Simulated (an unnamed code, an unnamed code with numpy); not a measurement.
# TiO2: Seebeck coefficient, 900 K against p-type doping, fitted and tested on a withheld row

System: TiO2, 4 Ti and 8 O in the cell, space group Pmm2. Cell as run: a = 6.488, b = 6.488, c = 3.823 Å, angles 90.0, 90.0, 122.2°, 12 atoms. From the study “Carriers in TiO2”.

Method: DFT PBEsol, scalar-relativistic, plane waves, PAW; PAW set soft_1 (unnamed code). Settings shared by all rows: cutoff 600 eV. At 300 K and 1e18 cm⁻³ the holes give a Lorenz number of 2.19e-8 V²/K², against 1.86e-8 for one parabolic band: non-parabolic or further bands raise it, and so does an edge that the interpolation resolves poorly, so the value is rough. At 300 K and 1e18 cm⁻³ the electrons give a Lorenz number of 2.16e-8 V²/K², against 1.86e-8 for one parabolic band: non-parabolic or further bands raise it, and so does an edge that the interpolation resolves poorly, so the value is rough. Semilocal functionals usually give gaps that are too small, and light masses that are too light along with them.

Boltzmann transport in rigid bands with a constant relaxation time, without phonon drag. Mean of the diagonal.

Results; the value marked ? is withheld:

| p-type doping (cm⁻³) | Seebeck coefficient, 900 K (μV/K) |
| --- | --- |
| 1.000e17 | 993.0 |
| 1.000e18 | ? |
| 3.000e18 | 700.0 |
| 1.000e19 | 596.4 |
| 3.000e19 | 502.1 |
| 1.000e20 | 399.6 |
| 3.000e20 | 308.5 |
| 1.000e21 | 214.8 |

What Seebeck coefficient, 900 K should the row at p-type doping = 1.000e18 cm⁻³ hold? Fit a suitable law to the other rows.

**Law.** For a non-degenerate semiconductor the Seebeck coefficient moves by (k/e) ln 10 = 198 μV/K for each decade of carriers, a straight line in log10 n. Only rows with |S| over 200 μV/K (a picked bound, near the onset of degeneracy) and past any maximum of |S| are used. In symbols, S = c0 + c1 log10 n, with Seebeck coefficient, 900 K in μV/K.

**Fit.** Least squares on 7 rows: the means are 19.3473 for log10 n and 530.629 for the value; the sums about the means are Sxx = 10.8383 and Sxy = -2117.7. So c1 = Sxy/Sxx = -195.39 and c0 = 530.629 − c1 × 19.3473 = 4310.89.

| p-type doping (cm⁻³) | log10 n | computed | fit | computed − fit |
| --- | --- | --- | --- | --- |
| 1.000e17 | 17 | 993.0 | 989.26 | 3.74 |
| 3.000e18 | 18.477 | 700.0 | 700.67 | -0.67 |
| 1.000e19 | 19 | 596.4 | 598.48 | -2.08 |
| 3.000e19 | 19.477 | 502.1 | 505.28 | -3.18 |
| 1.000e20 | 20 | 399.6 | 403.09 | -3.49 |
| 3.000e20 | 20.477 | 308.5 | 309.89 | -1.39 |
| 1.000e21 | 21 | 214.8 | 207.70 | 7.10 |

The slope is -195 μV/K a decade, 98 % of the non-degenerate 198.

**Prediction.** At p-type doping = 1.000e18 cm⁻³, log10 n = 18, so the law predicts 793.87 μV/K. The computed value is 794.6 μV/K, 0.73 above the prediction (0.1 % of it). The row lies between fitted rows, so this is an interpolation. The miss is smaller than the rms residual of the fit, 3.65.

Wall times in the study that this comes from, which may hold more runs than are used here (unnamed code, PBEsol, TiO2, 12 atoms, cutoff 600 eV), all on 4 threads of Arm Neoverse V1, shared host:

| run | k-mesh | dense mesh | runs | wall time |
| --- | --- | --- | --- | --- |
| SCF | 4×4×2 | – | 1 | 16 s |
| cell relaxation | 4×4×2 | – | 1 | 9.5 min |
| cell relaxation | 4×4×6 | – | 2 | 35 s to 2.1 min each |
| SCF, dense-mesh levels and bands, from a saved state | 4×4×6 | 8×8×12 | 1 | 79 s |
| SCF and states at listed k-points, from a saved state | 4×4×6 | – | 3 | 22 s to 1.8 min each |

Each time is that of one step. Some steps read the files of earlier runs, which need not all be listed here.

[Hosts, paths, dates, database ids (printed as entryN), source tags and the programs' standing remarks are cut or masked in the printed files.]
